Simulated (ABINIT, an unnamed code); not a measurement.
# NaH (Fm-3m): Bethe-Salpeter spectra with ABINIT, part 2 of 3

Aim: the absorption spectrum of NaH (Fm-3m) with electron-hole interaction, and what each part of the kernel does.

ABINIT 10.8.3.22 (patched build) and the unnamed code; PBE and many-body steps on it, plane waves. Known limits of the many-body steps: not at the basis limit; coarse k mesh; bindings not settled in the k mesh.

So far. Step 4 (Self-energy, 4×4×4 mesh, 29 bands, screening to 119.7 …): The gap on the mesh goes from 3.83 eV to 5.96 eV, a correction of +2.13 eV. Step 5 (Excitons): The lowest state lies at 5.553 eV, 1.281 eV under the direct gap.

## 6. Triplet (no exchange term)

Level of this step: Bethe-Salpeter equation on PBE with a scissors shift, plane waves, norm-conserving pseudopotentials (ABINIT).

The input, run.abi:

```
acell 3*1.0 Angstrom
rprim 
  -0.000000000000 2.386421665200 2.386421665200
  2.386421665200 -0.000000000000 2.386421665200
  2.386421665200 2.386421665200 -0.000000000000
ntypat 2
znucl 11 1
natom 2
typat 1 2
xred 
  0.000000000000 0.000000000000 0.000000000000
  0.500000000000 0.500000000000 0.500000000000
pp_dirpath "pseudos"
pseudos "Na.upf, H.upf"
ecut 38
ngkpt 4 4 4
nshiftk 1
shiftk 0 0 0
kptopt 1
chksymbreak 0
istwfk *1
occopt 1
irdwfk 1
optdriver 99
bs_calctype 1
mbpt_sciss 2.126 eV
bs_loband 4
nband 7
bs_exchange_term 0
bs_coulomb_term 11
bs_coupling 0
bs_algorithm 1
bs_freq_mesh 0 11 0.1 eV
zcut 0.15 eV
ecuteps 4
ecutwfn 19
inclvkb 2
irdscr 1
indata_prefix "in"
outdata_prefix "out"
tmpdata_prefix "tmp"
```

The run is started by

```console
abinit run.abi > log
```

Numbers of over 12 decimals in the logs are rounded to 6 here.

What it wrote:

```text
.Version 10.8.3.22 of ABINIT. v10.8.2 released Aug 2026.

 Symmetries : space group Fm -3 m (#225); Bravais cF (face-center cubic)
[... echo of the input left out ...]
== DATASET  1 ==================================================================
-   mpi_nproc: 1, omp_nthreads: -1 (-1 if OMP is not activated)

--- !DatasetInfo
iteration_state: {dtset: 1, }
dimensions: {natom: 2, nkpt: 8, mband: 7, nsppol: 1, nspinor: 1, nspden: 1, mpw: 740, }
cutoff_energies: {ecut:  19.0, pawecutdg:  -1.0, }
electrons: {nelect:   1.00000000E+01, charge:   0.00000000E+00, occopt:   1.00000000E+00, tsmear:   1.00000000E-02, }

 Exciton: Calculation of dielectric properties by solving the Bethe-Salpeter equation
 in frequency domain and reciprocal space on a transitions basis set.
 Based on a program developed by L. Reining, V. Olevano, F. Sottile,
 S. Albrecht, and G. Onida. Incorporated in ABINIT by M. Giantomassi.

.Using double precision arithmetic ; gwpc =  8

[... cell and pseudopotentials left out ...]
--------------------------------------------------------------------------------

 ==== K-mesh for the wavefunctions ====
 Number of points in the irreducible wedge :     8
[... list of points left out ...]
 Together with 48 symmetry operations and time-reversal symmetry
 yields    64 points in the full Brillouin Zone.

 ==== Q-mesh for the screening function ====
 Number of points in the irreducible wedge :     8
[... list of points left out ...]
 Together with 48 symmetry operations and time-reversal symmetry
 yields    64 points in the full Brillouin Zone.

 vcoul_init : cutoff-mode = AUXILIARY_FUNCTION
 q-points for optical limit:   1
     1)      0.000010    0.000020    0.000030
 setmesh: FFT mesh size selected  =    18x   18x   18
[...]
average of density, n =  0.054349
 r_s =    1.6377
 omega_plasma =   22.4881 [eV]

. Writing resonant excitonic Hamiltonian on file out_BSR; file size=   0.00 [Gb].
 Direct diagonalization of the resonant excitonic Hamiltonian, Matrix size= 256
. Using LAPACK sequential version.
 Excitonic eigenvalues in eV up to n=   32
   5.43433   5.48244   5.61778   5.68234   5.81438   5.85124   5.85632   6.33890
   6.47185   6.50235   6.58511   6.68560   6.68873   6.74391   6.74791   6.76328
   6.77054   6.77392   6.78922   6.79200   6.79269   6.79453   6.81219   6.82031
   6.82269   6.82577   6.82836   6.83281   6.83519   6.88241   6.88482   7.09293

 First excitonic eigenvalue=    5.43 [eV]
 Last  excitonic eigenvalue=   39.01 [eV]

 GW  direct gap       6.83  0.00 [eV]
 EXC direct gap       5.43  0.00 [eV]
 EXC binding energy   1.40  0.00 [eV]

 Excitonic eigenvalues up to the GW energy gap [eV]
  1 (  5.43  0.00)
  2 (  5.48  0.00)
  3 (  5.62  0.00)
[...]
27 (  6.83  0.00)
 28 (  6.83  0.00)

 Macroscopic dielectric function:
 omega [eV] <KS_RPA_nlf>  <GW_RPA_nlf>  <BSE>
   0.0000   2.9819   0.0000   2.4505   0.0000   2.8920   0.0000
   0.1000   2.9825   0.0018   2.4507   0.0007   2.8925   0.0016
   0.2000   2.9844   0.0037   2.4514   0.0014   2.8940   0.0031
[...]
0.8000   3.0221   0.0154   2.4655   0.0057   2.9256   0.0129
   0.9000   3.0330   0.0176   2.4695   0.0064   2.9348   0.0147

 Writing KS-RPA macroscopic dielectric function without local fields to file: out_RPA_NLF_MDF
 Writing GW-RPA macroscopic dielectric function without local fields to file: out_GW_NLF_MDF
 Writing EXC Macroscopic dielectric function to file: out_EXC_MDF

== END DATASET(S) ==============================================================
================================================================================

 -outvars: echo values of variables after computation  --------
           etotal      0.0000000000E+00
            nband           7
             nkpt           8
          spgroup         225
 [... the other variables as echoed above ...]

 Calculation completed.
```

The lowest triplet lies at 5.434 eV; without spin-orbit coupling triplets are dark, so no spectrum is read.

## 7. Beyond Tamm-Dancoff

run.abi: that of step 6 with these lines changed.

```diff
@@ -28,5 +28,5 @@
 nband 7
-bs_exchange_term 0
+bs_exchange_term 1
 bs_coulomb_term 11
-bs_coupling 0
+bs_coupling 1
 bs_algorithm 1
```

The run is started by

```console
abinit run.abi > log
```

What it wrote:

```text
.Version 10.8.3.22 of ABINIT. v10.8.2 released Aug 2026.

 Symmetries : space group Fm -3 m (#225); Bravais cF (face-center cubic)
[... echo of the input left out ...]
== DATASET  1 ==================================================================
-   mpi_nproc: 1, omp_nthreads: -1 (-1 if OMP is not activated)

--- !DatasetInfo
iteration_state: {dtset: 1, }
dimensions: {natom: 2, nkpt: 8, mband: 7, nsppol: 1, nspinor: 1, nspden: 1, mpw: 740, }
cutoff_energies: {ecut:  19.0, pawecutdg:  -1.0, }
electrons: {nelect:   1.00000000E+01, charge:   0.00000000E+00, occopt:   1.00000000E+00, tsmear:   1.00000000E-02, }

 Exciton: Calculation of dielectric properties by solving the Bethe-Salpeter equation
 in frequency domain and reciprocal space on a transitions basis set.
 Based on a program developed by L. Reining, V. Olevano, F. Sottile,
 S. Albrecht, and G. Onida. Incorporated in ABINIT by M. Giantomassi.

.Using double precision arithmetic ; gwpc =  8

[... cell and pseudopotentials left out ...]
--------------------------------------------------------------------------------

 ==== K-mesh for the wavefunctions ====
 Number of points in the irreducible wedge :     8
[... list of points left out ...]
 Together with 48 symmetry operations and time-reversal symmetry
 yields    64 points in the full Brillouin Zone.

 ==== Q-mesh for the screening function ====
 Number of points in the irreducible wedge :     8
[... list of points left out ...]
 Together with 48 symmetry operations and time-reversal symmetry
 yields    64 points in the full Brillouin Zone.

 vcoul_init : cutoff-mode = AUXILIARY_FUNCTION
 q-points for optical limit:   1
     1)      0.000010    0.000020    0.000030
 setmesh: FFT mesh size selected  =    18x   18x   18
[...]
q = (  0.000000  0.000000  0.828773) [r.l.u.]
 q = (  0.000000  0.717738  0.717738) [r.l.u.]
 q = (  0.717738  0.000000  0.717738) [r.l.u.]
 q = (  0.717738  0.717738  0.000000) [r.l.u.]
 Number of electrons calculated from density =    9.9693; Expected =   10.0000
 average of density, n =  0.054349
 r_s =    1.6377
 omega_plasma =   22.4881 [eV]

. Writing resonant excitonic Hamiltonian on file out_BSR; file size=   0.00 [Gb].
. Writing coupling excitonic Hamiltonian on file out_BSC; file size=   0.00 [Gb].
. Direct diagonalization of the full excitonic Hamiltonian, Matrix size= 512
. Using LAPACK sequential version to solve FHv = ev with H positive definite.
 First excitonic eigenvalue:    5.56 [eV].
 Last  excitonic eigenvalue:   39.01 [eV].

 GW  direct gap       6.83  0.00 [eV]
 EXC direct gap       5.56  0.00 [eV]
 EXC binding energy   1.28  0.00 [eV]

 Excitonic eigenvalues up to the GW energy gap [eV]
257 (  5.56  0.00)
258 (  5.58  0.00)
259 (  5.65  0.00)
[...]
281 (  6.83  0.00)
282 (  6.83  0.00)

 Macroscopic dielectric function:
 omega [eV] <KS_RPA_nlf>  <GW_RPA_nlf>  <BSE>
   0.0000   2.9819   0.0000   2.4505   0.0000   2.7224  -0.0000
   0.1000   2.9825   0.0018   2.4507   0.0007   2.7228   0.0013
   0.2000   2.9844   0.0037   2.4514   0.0014   2.7240   0.0025
[...]
0.8000   3.0221   0.0154   2.4655   0.0057   2.7496   0.0104
   0.9000   3.0330   0.0176   2.4695   0.0064   2.7570   0.0118

 Writing KS-RPA macroscopic dielectric function without local fields to file: out_RPA_NLF_MDF
 Writing GW-RPA macroscopic dielectric function without local fields to file: out_GW_NLF_MDF
 Writing EXC Macroscopic dielectric function to file: out_EXC_MDF

== END DATASET(S) ==============================================================
================================================================================

 -outvars: echo values of variables after computation  --------
           etotal      0.0000000000E+00
            nband           7
             nkpt           8
          spgroup         225
 [... the other variables as echoed above ...]

 Calculation completed.
```

Numbers from this step:

* direct gap of the transition levels: 6.834 eV
* transitions in the window: 256
* lowest state: 5.56 eV
* binding of the lowest state below the direct gap: 1.274 eV
* Coulomb term of one mesh cell: 1.182 eV

The binding is 1.1 times the screened Coulomb term of one mesh cell (1.18 eV), so it is not shown settled.

The lowest state lies at 5.560 eV, 1.274 eV under the direct gap.

The ε₂ has structure finer than the step of the table below, so its rows give means over 0.25 eV, whole bins alone (the curve runs from 0 to 10.9 eV). Peaks (eV: height): BSE 5.600: 9.78, 6.800: 11.8, 8.200: 2.64, 9.600: 2.51; no electron-hole interaction 6.900: 7.19, 7.900: 16.6, 9.300: 3.59, 10.700: 3.28; Kohn-Sham, no shift 4.700: 7.15, 5.800: 16.9, 7.200: 3.84, 8.600: 3.24.

Mean over the three Cartesian directions of q; broadening 0.15 eV; transition window only. Limits: finite bands, cutoff and mesh; coarse k mesh; exciton not shown settled in the k mesh. The ε₂ by photon energy; means over each step:

| photon energy (eV) | BSE | no electron-hole interaction | Kohn-Sham, no shift |
| --- | --- | --- | --- |
| 0.25 | 0.00312 | 0.00175 | 0.00465 |
| 0.50 | 0.00632 | 0.00350 | 0.00944 |
| 0.75 | 0.00962 | 0.00533 | 0.0144 |
| 1.00 | 0.0131 | 0.00720 | 0.0198 |
| 1.25 | 0.0169 | 0.00920 | 0.0258 |
| 1.50 | 0.0211 | 0.0113 | 0.0326 |
| 1.75 | 0.0258 | 0.0136 | 0.0405 |
| 2.00 | 0.0311 | 0.0160 | 0.0499 |
| 2.25 | 0.0373 | 0.0188 | 0.0613 |
| 2.50 | 0.0447 | 0.0219 | 0.0758 |
| 2.75 | 0.0536 | 0.0253 | 0.0946 |
| 3.00 | 0.0647 | 0.0293 | 0.120 |
| 3.25 | 0.0788 | 0.0338 | 0.156 |
| 3.50 | 0.0972 | 0.0393 | 0.212 |
| 3.75 | 0.122 | 0.0457 | 0.305 |
| 4.00 | 0.158 | 0.0534 | 0.491 |
| 4.25 | 0.212 | 0.0631 | 0.971 |
| 4.50 | 0.302 | 0.0754 | 3.00 |
| 4.75 | 0.471 | 0.0912 | 6.57 |
| 5.00 | 0.873 | 0.112 | 4.38 |
| 5.25 | 2.30 | 0.142 | 2.44 |
| 5.50 | 7.31 | 0.186 | 4.74 |
| 5.75 | 7.31 | 0.257 | 13.1 |
| 6.00 | 3.84 | 0.385 | 9.98 |
| 6.25 | 2.57 | 0.666 | 5.56 |
| 6.50 | 5.57 | 1.61 | 1.92 |
| 6.75 | 10.3 | 5.15 | 1.17 |
| 7.00 | 7.72 | 6.06 | 1.82 |
| 7.25 | 5.35 | 2.94 | 3.09 |
| 7.50 | 1.87 | 2.93 | 1.26 |
| 7.75 | 1.02 | 8.80 | 0.569 |
| 8.00 | 1.43 | 12.9 | 0.495 |
| 8.25 | 2.10 | 7.88 | 0.848 |
| 8.50 | 0.876 | 3.24 | 2.41 |
| 8.75 | 0.449 | 1.36 | 2.23 |
| 9.00 | 0.448 | 1.27 | 0.881 |
| 9.25 | 0.928 | 2.78 | 0.353 |
| 9.50 | 2.06 | 2.24 | 0.249 |
| 9.75 | 1.60 | 0.771 | 0.348 |
| 10.00 | 0.567 | 0.496 | 0.762 |
| 10.25 | 0.253 | 0.584 | 0.433 |
| 10.50 | 0.189 | 1.49 | 0.155 |
| 10.75 | 0.291 | 2.74 | 0.0892 |

## 8. RPA with local fields (no direct term)

run.abi: that of step 7 with these lines changed.

```diff
@@ -27,8 +27,8 @@
 bs_loband 4
-nband 7
+nband 8
 bs_exchange_term 1
-bs_coulomb_term 11
-bs_coupling 1
-bs_algorithm 1
-bs_freq_mesh 0 11 0.1 eV
+bs_coulomb_term 0
+bs_coupling 0
+bs_algorithm 2
+bs_freq_mesh 0 13 0.1 eV
 zcut 0.15 eV
@@ -38,2 +38,4 @@
 irdscr 1
+bs_haydock_niter 300
+bs_haydock_tol -0.02 0
 indata_prefix "in"
```

The run is started by

```console
abinit run.abi > log
```

What it wrote:

```text
.Version 10.8.3.22 of ABINIT. v10.8.2 released Aug 2026.

 Symmetries : space group Fm -3 m (#225); Bravais cF (face-center cubic)
[... echo of the input left out ...]
== DATASET  1 ==================================================================
-   mpi_nproc: 1, omp_nthreads: -1 (-1 if OMP is not activated)

--- !DatasetInfo
iteration_state: {dtset: 1, }
dimensions: {natom: 2, nkpt: 8, mband: 8, nsppol: 1, nspinor: 1, nspden: 1, mpw: 740, }
cutoff_energies: {ecut:  19.0, pawecutdg:  -1.0, }
[...]
0.1000   3.0928   0.0019   2.5428   0.0007   2.4442   0.0006
   0.2000   3.0947   0.0038   2.5435   0.0014   2.4448   0.0012
[...]
0.8000   3.1330   0.0157   2.5579   0.0058   2.4571   0.0050
   0.9000   3.1441   0.0179   2.5621   0.0066   2.4606   0.0056

== END DATASET(S) ==============================================================
================================================================================

 -outvars: echo values of variables after computation  --------
           etotal      0.0000000000E+00
            nband           8
             nkpt           8
          spgroup         225
 [... the other variables as echoed above ...]

 Calculation completed.
```

Numbers from this step:

```yaml
direct_gap_of_the_transition_levels: 6.834 eV
transitions_in_the_window: 384
```

## 9. Dielectric constant by perturbation theory

This step: unnamed code; DFT, PBE, linear response to an electric field, plane waves, PAW.

ε∞ sets how strongly the crystal screens. Perturbation theory gives it with local fields and without a sum over empty bands.

The input, input.yaml:

```yaml
crystal:
  lattice:
    - [0.0, 2.3864216652, 2.3864216652]
    - [2.3864216652, 0.0, 2.3864216652]
    - [2.3864216652, 2.3864216652, 0.0]
  atoms:
    - { symbol: Na, position: [0.0, 0.0, 0.0] }
    - { symbol: H, position: [0.5, 0.5, 0.5] }
kpoints:
  mp_grid: { grid: [8, 8, 8] }
hamiltonian:
  xc: pbe
scf:
  occupations: { method: fixed }
dielectric: {}
```

The run is started by

```console
dft run input.yaml --threads 1 --pin off --max-ram 1382MiB --backend cpu --events-out ev --progress --plain --runs-dir out
```

What it wrote:

```text
Engine: dft, aarch64-unknown-linux-gnu
Pseudopotentials: kind: paw
Pseudopotential: Na, paw, valence charge 9, recommended cutoff 420 eV (normal), Na.paw
Pseudopotential: H, paw, valence charge 1, recommended cutoff 420 eV (normal), H.paw
Functional definition: PBE
  parameter kappa = 0.804
  parameter beta = 0.066725
  exchange = pbe_x(kappa = kappa, mu = beta*pi^2/3)
  correlation = pbe_c(beta = beta)
[...]
Born effective charges Z* (e; rows j = field, columns β = displacement):
    site 0:
         0.96180   -0.00000   -0.00000
         0.00000    0.96180    0.00000
         0.00000    0.00000    0.96180
    site 1:
        -0.96180    0.00000    0.00000
        -0.00000   -0.96180   -0.00000
         0.00000   -0.00000   -0.96180
  Z* charge neutrality: 3.191e-6 e pre-enforcement
  k-mesh period / interband length: 27.0 Å / 1.33 Å = 20.27 at k = (0.0000, 0.0000, -0.5000), direct gap 4.702 eV — 14 or more, which is no proof of convergence
[key lines of the parts left out:]
SCF converged after 8 iterations
Free energy (F): -1502.677730 eV
Fermi energy:    1.020628 eV
```

It took 3.6 s on 1 thread; peak memory 0.28 GiB.

The field response gives a mean ε∞ of 3.12, which the model screening below takes as its input.

## 10. Model screening

This step: ABINIT 10.8.3.22 (patched build); Bethe-Salpeter equation on PBE with a scissors shift, plane waves, norm-conserving pseudopotentials.

run.abi: that of step 8 with these lines changed.

```diff
@@ -29,3 +29,3 @@
 bs_exchange_term 1
-bs_coulomb_term 0
+bs_coulomb_term 21
 bs_coupling 0
@@ -37,3 +37,4 @@
 inclvkb 2
-irdscr 1
+mdf_epsinf 3.12
+irdden 1
 bs_haydock_niter 300
```

The run is started by

```console
abinit run.abi > log
```

What it wrote:

```text
.Version 10.8.3.22 of ABINIT. v10.8.2 released Aug 2026.

 Symmetries : space group Fm -3 m (#225); Bravais cF (face-center cubic)
[... echo of the input left out ...]
== DATASET  1 ==================================================================
-   mpi_nproc: 1, omp_nthreads: -1 (-1 if OMP is not activated)

--- !DatasetInfo
iteration_state: {dtset: 1, }
dimensions: {natom: 2, nkpt: 8, mband: 8, nsppol: 1, nspinor: 1, nspden: 1, mpw: 740, }
cutoff_energies: {ecut:  19.0, pawecutdg:  -1.0, }
[...]
0.1000   3.0928   0.0019   2.5428   0.0007   2.8217   0.0012
   0.2000   3.0947   0.0038   2.5435   0.0014   2.8230   0.0024
[...]
0.8000   3.1330   0.0157   2.5579   0.0058   2.8475   0.0100
   0.9000   3.1441   0.0179   2.5621   0.0066   2.8545   0.0113

== END DATASET(S) ==============================================================
================================================================================

 -outvars: echo values of variables after computation  --------
           etotal      0.0000000000E+00
            nband           8
             nkpt           8
          spgroup         225
 [... the other variables as echoed above ...]

 Calculation completed.
```

This step gave:

- direct gap of the transition levels: 6.834 eV
- transitions in the window: 384
- Coulomb term of one mesh cell: 1.089 eV

The ε₂ has structure finer than the step of the table below, so its rows give means over 0.5 eV, whole bins alone (the curve runs from 0 to 13 eV). Peaks (eV: height): BSE 5.70: 9.29, 6.90: 12.8, 8.30: 3.00, 9.70: 3.89; no electron-hole interaction 6.90: 7.19, 7.90: 16.6, 9.30: 3.61, 10.70: 4.59; Kohn-Sham, no shift 4.70: 7.15, 5.80: 16.9, 7.20: 3.85, 8.60: 4.59.

Mean over the three Cartesian directions of q; broadening 0.15 eV; transition window only. Limits: finite bands, cutoff and mesh; coarse k mesh; exciton not shown settled in the k mesh. The ε₂ by photon energy; means over each step:

```
photon energy (eV)      BSE  no electron-hole interaction  Kohn-Sham, no shift
               0.5  0.00608                       0.00360              0.00959
               1.0   0.0126                       0.00741               0.0202
               1.5   0.0202                        0.0116               0.0332
               2.0   0.0296                        0.0165               0.0508
               2.5   0.0420                        0.0224               0.0772
               3.0   0.0599                        0.0299                0.123
               3.5   0.0882                        0.0401                0.218
               4.0    0.139                        0.0546                0.526
               4.5    0.249                        0.0768                 3.38
               5.0    0.622                         0.115                 4.50
               5.5     4.28                         0.191                 5.89
               6.0     5.66                         0.405                 10.4
               6.5     4.57                          2.00                 2.32
               7.0     9.53                          5.46                 2.03
               7.5     3.32                          3.62                 1.53
               8.0     1.43                          11.5                0.641
               8.5     1.55                          3.77                 2.88
               9.0    0.562                          1.51                 1.26
               9.5     2.33                          2.19                0.319
              10.0     1.67                         0.602                0.653
              10.5    0.320                          2.19                0.222
              11.0    0.446                          2.03                0.281
              11.5    0.169                         0.367                0.142
              12.0    0.253                         0.584                0.238
              12.5    0.178                         0.332                0.927
```

(Continued in part 3 of 3.)

[Paths, hosts, dates, memory and timing lines, banners, echoed tables and standing remarks are left out of the program output.]

[Logs are printed without paths, hosts, clocks, repeated set-up lines and the standing remarks that a program may print on its own settings, such as how far it seeks lower states.]

[Runs of the session that timed out or met a known fault of the program may be left out.]

[Hosts, paths, dates, database ids (printed as entryN), source tags and the programs' standing remarks are cut or masked in the printed files.]

[G0W0 gaps are taken among the corrected bands and points alone; a level outside them can change the order at an edge.]

[Where the unnamed code stands beside ABINIT at settings called matched, ABINIT's density can come from a denser mesh and the files from another edition; pairs whose starting gaps differed by over 0.03 eV were left out, so agreement reads better than it is.]
